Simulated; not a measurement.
# Magnetic state of MnS from several starts

Aim: find out whether MnS carries moments, and which collinear order costs least.

Main program and level: unnamed code; PBEsol with U = 4 eV on Mn d; plane-wave spin-polarised DFT, collinear, PAW, self-consistent single point; PAW set soft_1.

The database entry behind the starting cell differs from later determinations by our own check (an axis about 0.2 % short against later determinations), so it need not match the best structure at ambient conditions.

## (1) Set-up

The structure is cubic, space group Fm-3m (No. 225). The conventional cell has a = 5.209 Å, b = 5.209 Å, c = 5.209 Å, α = 90.00°, β = 90.00°, γ = 90.00°. Nearest to Mn lie 6 S at 2.60 Å. S has 6 Mn at 2.60 Å nearest. Farther neighbours and most contacts between anions are not listed.

## (2) Order 1, typed as ferro +

The density is converged from the given moments; the state reached depends on that start.

All moments start parallel, the simplest order.

The input, input.yaml:

```yaml
crystal:
  lattice:
    - [0.0, 2.6045, 2.6045]
    - [2.6045, 0.0, 2.6045]
    - [2.6045, 2.6045, 0.0]
  atoms:
    - { symbol: Mn, position: [0.0, 0.0, 0.0], spin: 4.5 }
    - { symbol: S, position: [0.5, 0.5, 0.5] }
magnetization:
  spin_polarized: true
kpoints:
  mp_grid: { grid: [10, 10, 10] }
hamiltonian:
  xc: pbesol
  hubbard:
    sites: [{ species: Mn, l: d, u_eff: 4.0 }]
    projectors: ortho-atomic
  pseudopotentials: { kind: paw, paw: { folder: soft_1 }, xc_functional: pbe }
scf:
  occupations: { method: fermi_dirac, width: 0.05 }
checkpoint:
  write: ground.run
  compress: false
  write_wavefunctions: false
  write_every: 100000
```

Started as:

```console
$ dft run input.yaml --threads 4 --pin off --max-ram 8192MiB --backend cpu --events-out ev --progress --plain --runs-dir out
```

Numbers of over 12 decimals in the logs are rounded to 6 here.

Output:

```text
Engine: dft, aarch64-unknown-linux-gnu
Pseudopotentials: kind: paw
Pseudopotential: Mn, paw, valence charge 15, recommended cutoff 420 eV (normal), soft_1/Mn.paw
Pseudopotential: S, paw, valence charge 6, recommended cutoff 420 eV (normal), soft_1/S.paw
Functional definition: PBEsol
  exchange = pbesol_x
  correlation = pbesol_c
Crystal: 2 atoms, lattice volume = 35.335 Å³
Basis set: ecut = 420 eV, 701 PW (Γ)
Bands: 17, of which v1, the nominal top of the filled ones, is band 11 counted from 1 (10 counted from 0)
Symmetry: 48 space group operations
Space group: Fm-3m (ITA 225), of the structure as read, at distance tolerance 3.3e-5 Å
Magnetic group: BNS 225.116 (UNI 1618), of the structure as read, at distance tolerance 3.3e-5 Å
k-points: 47 of 1000
Non-local potential: Mn, projectors of the file, l = 0: 3, l = 1: 2, l = 2: 3, l = 3: 1
Non-local potential: S, projectors of the file, l = 0: 2, l = 1: 2, l = 2: 1
PAW form: soft (Blöchl's): semilocal exchange-correlation on the pseudo side does not see the compensation charge
PAW frozen core: Mn, regenerated for the run's functional, and the local potential with it (the file was generated under x = pbe(κ = 0.804, μ = 0.219515), c = pbe(β = 0.066725))
PAW frozen core: S, regenerated for the run's functional, and the local potential with it (the file was generated under x = pbe(κ = 0.804, μ = 0.219515), c = pbe(β = 0.066725))
PAW one-centre angular grid: Mn, 590 points (default); XC on 64 Gauss nodes
PAW one-centre angular grid: S, 110 points (default); XC on 64 Gauss nodes
Initial density: superposition of atomic densities (chi_scale 0.1, normalization cell, long waves kept (reshape's long-wave potential 0.00 eV rms))
Starting moments: Σ|m| = 4.5 μB on 1 of 2 sites
Initial wavefunctions: pseudopotential atomic-orbital guess
Functional: x = pbesol(κ = 0.804, μ = 0.123457), c = pbesol(β = 0.046)
SCF iter   1: F=—  HF=-4753.591485 eV  |F-HF|=—  |Δ(HF+E_count)|=         —  Δρ=5.82e-2 (↑5.82e-2 ↓2.94e-2)  dr2=1.69e0  dr2_m=1.92e-1  M=4.982 μB ∫|m|=4.982 μB  β_m=1.00  ethr=3.10e-3  ⟨swp⟩=5.8  Hψ=8673  notcnv=0
preconditioner: auto → none  [insulator: Δε(μ)=0.162 eV  Ē_g=10.620 eV  σ=0.050 eV  W_gap=0.60  n_scr=14 (ndim 8)  ℏωp=22.5 eV  f_vac=0.000  D(μ)=0.23/eV (n_scr^D=0)  ε∞_Penn≈5.5]
SCF iter   2: F=—  HF=-4753.439207 eV  |F-HF|=—  |Δ(HF+E_count)|=   1.52e-1  Δρ=1.05e-2 (↑1.05e-2 ↓1.03e-2)  dr2=9.84e-2  dr2_m=8.60e-3  M=5.000 μB ∫|m|=5.000 μB  β_m=1.00  ethr=3.10e-3  ⟨swp⟩=2.9  Hψ=3796  notcnv=0  defer=94
SCF iter   3: F=—  HF=-4753.533022 eV  |F-HF|=—  |Δ(HF+E_count)|=   9.38e-2  Δρ=5.98e-3 (↑5.98e-3 ↓5.52e-3)  dr2=3.04e-2  dr2_m=4.56e-4  M=5.000 μB ∫|m|=5.000 μB  β_m=1.00  ethr=4.69e-4  ⟨swp⟩=2.5  Hψ=2603  notcnv=0  defer=94
SCF iter   4: F=—  HF=-4753.583865 eV  |F-HF|=—  |Δ(HF+E_count)|=   5.08e-2  Δρ=2.22e-3 (↑2.22e-3 ↓1.87e-3)  dr2=2.94e-3  dr2_m=1.09e-4  M=5.000 μB ∫|m|=5.000 μB  β_m=0.30  ethr=1.45e-4  ⟨swp⟩=2.4  Hψ=2684  notcnv=0  defer=94
Mixer restart at iter 4: flushing history
spin-set hold released at iteration 4 (site moments contracting): the magnetisation degrees of freedom join the quasi-Newton model from the next iteration; the mixer history was flushed
SCF iter   5: F=—  HF=-4753.609898 eV  |F-HF|=—  |Δ(HF+E_count)|=   2.60e-2  Δρ=1.51e-3 (↑1.51e-3 ↓1.26e-3)  dr2=1.13e-3  dr2_m=9.04e-5  M=5.000 μB ∫|m|=5.000 μB  β_m=0.64  ethr=1.40e-5  ⟨swp⟩=1.8  Hψ=2114  notcnv=0  defer=94
SCF iter   6: F=—  HF=-4753.635886 eV  |F-HF|=—  |Δ(HF+E_count)|=   2.60e-2  Δρ=6.06e-4 (↑6.06e-4 ↓5.57e-4)  dr2=5.83e-4  dr2_m=6.52e-6  M=5.000 μB ∫|m|=5.000 μB  β_m=0.53  ethr=5.38e-6  ⟨swp⟩=2.0  Hψ=2830  notcnv=0  defer=94
SCF iter   7: F=—  HF=-4753.635711 eV  |F-HF|=—  |Δ(HF+E_count)|=   1.75e-4  Δρ=3.05e-4 (↑3.05e-4 ↓1.31e-4)  dr2=2.23e-5  dr2_m=1.16e-5  M=5.000 μB ∫|m|=5.000 μB  β_m=0.49  ethr=2.77e-6  ⟨swp⟩=2.4  Hψ=2166  notcnv=0  defer=94
SCF iter   8: F=—  HF=-4753.635708 eV  |F-HF|=—  |Δ(HF+E_count)|=   2.75e-6  Δρ=1.12e-4 (↑1.12e-4 ↓8.17e-5)  dr2=5.23e-7  dr2_m=2.92e-6  M=5.000 μB ∫|m|=5.000 μB  β_m=0.71  ethr=1.06e-7  ⟨swp⟩=2.2  Hψ=2342  notcnv=0  defer=94
SCF iter   9: F=—  HF=-4753.635710 eV  |F-HF|=—  |Δ(HF+E_count)|=   1.99e-6  Δρ=3.11e-5 (↑3.11e-5 ↓1.14e-5)  dr2=1.48e-7  dr2_m=1.28e-7  M=5.000 μB ∫|m|=5.000 μB  β_m=0.67  ethr=4.76e-10  ⟨swp⟩=3.4  Hψ=4088  notcnv=0
SCF iter  10: F=-4753.635710 eV  HF=-4753.635710 eV  |F-HF|=5.30e-9  |Δ(HF+E_count)|=   2.33e-8  Δρ=3.79e-6 (↑3.79e-6 ↓3.63e-6)  dr2=2.99e-10  dr2_m=4.16e-9  M=5.000 μB ∫|m|=5.000 μB  ethr=4.76e-10  ⟨swp⟩=2.6  Hψ=3317  notcnv=0
SCF 1 converged in 10 iterations: F = -4753.635710 eV  dr2 = 2.99e-10
  greatest PAW one-centre occupation: 1.000 electrons in one spin orbital (limit 2), on the Mn atom at site 0 (counted from 0), in its partial waves of l = 1
SCF converged after 10 iterations
Magnetization: 5.0000 μB (13.0000 up, 8.0000 down)
Absolute magnetization: 5.0000 μB (∫|ρ↑−ρ↓|, with the PAW one-centre terms)
Spin contamination: 0.0110 ħ² per cell (⟨S²⟩ above its minimum at these occupations)
Per-site moments (μB) at R_I (Å): [(4.492206, 1.074356), (0.112920, 1.074356)]
Free energy (F): -4753.635710 eV
Harris-Foulkes:  -4753.635710 eV  (|F-HF|=5.30e-9)
Internal energy: -4753.635706 eV  (E = F + TS)
E sigma→0 (E₀):  -4753.635708 eV
Entropy (-TS):   -0.000004 eV (-0.002 meV/atom)
Fermi energy:    10.482429 eV
--- Per-component energies (eV) ---
  E_band       = -311.600241
  E_kinetic    = 417.768397
  E_local      = -2683.271094  (includes V_loc(G=0)·N_el)
  E_nonlocal   = 503.096815
  E_hartree    = 1021.674415
  E_xc         = -193.844774
  E_vxc        = -218.314756  (∫ρ·V_xc dr)
  E_hubbard    = 0.572595  (on-site DFT+U / exact-exchange correction)
  E_vhub       = -9.381082  (the Hubbard potential's part of the band-sum identity)
  E_paw        = -1894.749580  (= ΣΔE_a)
  E_vpaw       = -364.847944  (= ΣTr[D̂ρ^β])
  E_aug_tail   = 0.000096  (compensation charges beyond the density's cutoff)
  E_ewald      = -1925.114175
  E_core_change = 0.231600  (= ΣΔE_core)
  E_smearing   = -0.000004  (= −TS)
  E_closure    = -0.000000  (closes the sum)
  Σ components = -4753.635710   (vs F -4753.635710, Δ=0.00e0)
Occupation matrices written to <dir>
```

Wall time 1.3 s (4 threads of Arm Neoverse V1, shared host); peak memory 0.31 GiB.

Site moment by atom:

| atom | site moment (μB) |
| --- | --- |
| Mn1 | 4.49 |
| S2 | 0.11 |

The run ends ferromagnetic, with moments up to 4.49 μB.

## (3) Start 2: antiferro q=(0,1/2,1/2) +−

Wavevectors q are in fractions of the reciprocal vectors of the first cell as typed.

Opposed moments come next; the k mesh has the same density, so that energies compare.

The shells start from the occupation matrices of the lowest run so far, in the hope that the orders share one orbital state.

The cell is doubled to 4 atoms to hold this order.

The input, input.yaml:

```yaml
crystal:
  lattice:
    - [0.0, 2.6045, 2.6045]
    - [5.209, 0.0, 5.209]
    - [5.209, 2.6045, 2.6045]
  atoms:
    - { symbol: Mn, position: [0.0, 0.0, 0.0], spin: 4.5 }
    - { symbol: Mn, position: [0.0, 0.5, 0.0], spin: -4.5 }
    - { symbol: S, position: [0.5, 0.0, 0.5] }
    - { symbol: S, position: [0.5, 0.5, 0.5] }
magnetization:
  spin_polarized: true
kpoints:
  mp_grid: { grid: [10, 5, 10] }
hamiltonian:
  xc: pbesol
  hubbard:
    occupation_matrices:
      a0_more:
        matrix:
          - [0.9915, 0.0, 0.0, 0.0, 0.0]
          - [0.0, 0.9977, 0.0, 0.0, 0.0]
          - [0.0, 0.0, 0.9977, 0.0, 0.0]
          - [0.0, 0.0, 0.0, 0.9915, 0.0]
          - [0.0, 0.0, 0.0, 0.0, 0.9977]
      a0_less:
        matrix:
          - [0.106, 0.0, 0.0, 0.0, 0.0]
          - [0.0, 0.025, 0.0, 0.0, 0.0]
          - [0.0, 0.0, 0.025, 0.0, 0.0]
          - [0.0, 0.0, 0.0, 0.106, 0.0]
          - [0.0, 0.0, 0.0, 0.0, 0.025]
    sites:
      - { site: 0, l: d, u_eff: 4.0, starting_ns: [{ spin: up, occupation_matrix: a0_more }, { spin: down, occupation_matrix: a0_less }] }
      - { site: 1, l: d, u_eff: 4.0, starting_ns: [{ spin: up, occupation_matrix: a0_less }, { spin: down, occupation_matrix: a0_more }] }
    projectors: ortho-atomic
  pseudopotentials: { kind: paw, paw: { folder: soft_1 }, xc_functional: pbe }
scf:
  occupations: { method: fermi_dirac, width: 0.05 }
  lower_state_search: "off"
checkpoint:
  write: ground.run
  compress: false
  write_wavefunctions: false
  write_every: 100000
output:
  write_density: true
  write_potential: true
  elf: true
  volumetric_format: npy
```

Output:

```text
[...]
Crystal: 4 atoms, lattice volume = 70.670 Å³
Basis set: ecut = 420 eV, 1393 PW (Γ)
Bands: 31, of which v1, the nominal top of the filled ones, is band 21 counted from 1 (20 counted from 0)
Symmetry: 16 space group operations
[...]
k-points: 63 of 500
[...]
Starting moments: Σ|m| = 9 μB on 2 of 4 sites
Starting magnetic order: antiferromagnet; a translation exchanges its spin sublattices: spin-degenerate at every k-point
[...]
SCF iter   1: F=—  HF=-9507.365271 eV  |F-HF|=—  |Δ(HF+E_count)|=         —  Δρ=4.63e-2 (↑4.63e-2 ↓4.63e-2)  dr2=3.73e0  dr2_m=3.21e-1  M=0.000 μB ∫|m|=9.452 μB  β_m=1.00  ethr=3.10e-3  ⟨swp⟩=5.9  Hψ=8444  notcnv=0
[...]
spin=Collinear: Resta preconditioning applied to the charge; magnetization (m = ρ↑ − ρ↓) channel mixes plain (no charge-response kernel on spin).
SCF iter   2: F=—  HF=-9507.113401 eV  |F-HF|=—  |Δ(HF+E_count)|=   2.52e-1  Δρ=1.81e-2 (↑1.81e-2 ↓1.81e-2)  dr2=6.08e-1  dr2_m=4.34e-2  M=0.000 μB ∫|m|=9.609 μB  β_m=1.00  ethr=3.10e-3  ⟨swp⟩=2.6  Hψ=4260  notcnv=0  defer=127
[...]
SCF iter  11: F=-9507.306229 eV  HF=-9507.306229 eV  |F-HF|=1.02e-8  |Δ(HF+E_count)|=   1.72e-7  Δρ=4.33e-6 (↑4.33e-6 ↓4.33e-6)  dr2=3.57e-8  dr2_m=1.16e-9  M=0.000 μB ∫|m|=9.700 μB  ethr=2.38e-10  ⟨swp⟩=8.9  Hψ=7893  notcnv=0
SCF 1 converged in 11 iterations: F = -9507.306229 eV  dr2 = 3.57e-8
[...]
SCF converged after 11 iterations
Magnetization: 0.0000 μB (21.0000 up, 21.0000 down)
Absolute magnetization: 9.7003 μB (∫|ρ↑−ρ↓|, with the PAW one-centre terms)
[...]
Per-site moments (μB) at R_I (Å): [(4.468687, 1.074356), (-4.468687, 1.074356), (-0.036197, 1.074356), (0.036197, 1.074356)]
Free energy (F): -9507.306229 eV
[...]
Internal energy: -9507.306225 eV  (E = F + TS)
E sigma→0 (E₀):  -9507.306227 eV
Entropy (-TS):   -0.000004 eV (-0.001 meV/atom)
Fermi energy:    10.457069 eV
[...]
--- Specified on-site occupations, and those of the state reported ---
  electrons in the specified blocks: 10.5262 specified, 10.5382 found
  site 1 (l=d) ↑: largest change of an orbital's occupation 0.0034; electrons 0.2870 specified, 0.2965 found; spectral distance 0.0049
  site 0 (l=d) ↓: largest change of an orbital's occupation 0.0034; electrons 0.2870 specified, 0.2965 found; spectral distance 0.0049
[...]
--- Band table (eV; the first three rows and the last of 126) ---
  k-point 0 ↑: bands = [... 17 lower, 7.0190, 8.6647, 8.6647, 8.6655, 11.1997, 11.4277, 12.1393, 12.5772, ... 6 higher]
  k-point 1 ↑: bands = [... 17 lower, 7.1819, 7.9781, 8.6510, 8.6824, 11.5989, 11.7503, 12.3091, 12.7216, ... 6 higher]
  k-point 2 ↑: bands = [... 17 lower, 6.8252, 7.4932, 8.7297, 8.8001, 12.0022, 12.4905, 12.7303, 12.9314, ... 6 higher]
  k-point 62 ↓: bands = [... 17 lower, 6.3012, 6.4861, 6.4861, 7.1110, 12.3894, 12.6826, 12.6826, 12.9350, ... 6 higher]
Occupation matrices written to <dir>
```

Wall time 3 s (4 threads); peak memory 0.52 GiB; 11 s of CPU time.

Site moment by atom:

| atom | site moment (μB) |
| --- | --- |
| Mn1 | 4.47 |
| Mn2 | -4.47 |
| S3 | -0.04 |
| S4 | 0.04 |

The run ends antiferromagnetic, with moments up to 4.47 μB, 8.70 meV an atom below the first run in free energy.

## (4) Order 3, typed as antiferro q=(0,0,1/2) +−

The density is converged from the given moments; the state reached depends on that start.

The shells start from the occupation matrices of the lowest run so far, in the hope that the orders share one orbital state.

This order needs a doubled cell of 4 atoms.

This run holds the same structure in another cell (b 7.367 → 3.683 Å, c 6.380 → 7.367 Å, α 30.0 → 60.0°, β 54.7 → 60.0°).

The input, input.yaml:

```yaml
crystal:
  lattice:
    - [0.0, 2.6045, 2.6045]
    - [2.6045, 0.0, 2.6045]
    - [5.209, 5.209, 0.0]
  atoms:
    - { symbol: Mn, position: [0.0, 0.0, 0.0], spin: 4.5 }
    - { symbol: Mn, position: [0.0, 0.0, 0.5], spin: -4.5 }
    - { symbol: S, position: [0.5, 0.5, 0.25] }
    - { symbol: S, position: [0.5, 0.5, 0.75] }
magnetization:
  spin_polarized: true
kpoints:
  mp_grid: { grid: [10, 10, 5] }
hamiltonian:
  xc: pbesol
  hubbard:
    occupation_matrices:
      a0_more:
        matrix:
          - [0.991, 0.0, 0.0, 0.0, 0.0]
          - [0.0, 0.9966, 0.0, 0.0, 0.0]
          - [0.0, 0.0, 0.9976, 0.0, 0.0]
          - [0.0, 0.0, 0.0, 0.9909, 0.0]
          - [0.0, 0.0, 0.0, 0.0, 0.9966]
      a0_less:
        matrix:
          - [0.1087, 0.0, 0.0, 0.0013, 0.0]
          - [0.0, 0.0274, 0.0, 0.0, 0.0]
          - [0.0, 0.0, 0.0257, 0.0, 0.0]
          - [0.0013, 0.0, 0.0, 0.1072, 0.0]
          - [0.0, 0.0, 0.0, 0.0, 0.0274]
    sites:
      - { site: 0, l: d, u_eff: 4.0, starting_ns: [{ spin: up, occupation_matrix: a0_more }, { spin: down, occupation_matrix: a0_less }] }
      - { site: 1, l: d, u_eff: 4.0, starting_ns: [{ spin: up, occupation_matrix: a0_less }, { spin: down, occupation_matrix: a0_more }] }
    projectors: ortho-atomic
  pseudopotentials: { kind: paw, paw: { folder: soft_1 }, xc_functional: pbe }
scf:
  occupations: { method: fermi_dirac, width: 0.05 }
  lower_state_search: "off"
checkpoint:
  write: ground.run
  compress: false
  write_wavefunctions: false
  write_every: 100000
```

Output:

```text
[...]
Free energy (F): -9507.378237 eV
[...]
Internal energy: -9507.378237 eV  (E = F + TS)
E sigma→0 (E₀):  -9507.378237 eV
Fermi energy:    10.455837 eV
[...]
--- Specified on-site occupations, and those of the state reported ---
  electrons in the specified blocks: 10.5382 specified, 10.5965 found
[...]
Occupation matrices written to <dir>
[key lines of the parts left out:]
SCF converged after 11 iterations
Magnetization: 0.0000 μB (21.0000 up, 21.0000 down)
```

It took 8.4 s on 4 threads; peak memory 0.98 GiB; 32 s of CPU time.

Site moment by atom:

| atom | site moment (μB) |
| --- | --- |
| Mn1 | 4.41 |
| Mn2 | -4.41 |
| S3 | 0.00 |
| S4 | 0.00 |

The run ends antiferromagnetic, with moments up to 4.41 μB, 26.7 meV an atom below the first run in free energy.

(Part 1 of 2 ends here.)

[Logs and program files are shortened in this print: banners, set-up blocks, solver, clock and traceback lines can be left out without a mark of their own.]

[Logs are printed without paths, hosts, clocks, repeated set-up lines and the standing remarks that a program may print on its own settings, such as how far it seeks lower states.]

[Hosts, paths, dates, database ids (printed as entryN), source tags and the programs' standing remarks are cut or masked in the printed files.]

[Where a cell is said to come from a database of computed structures, the database is the Materials Project.]
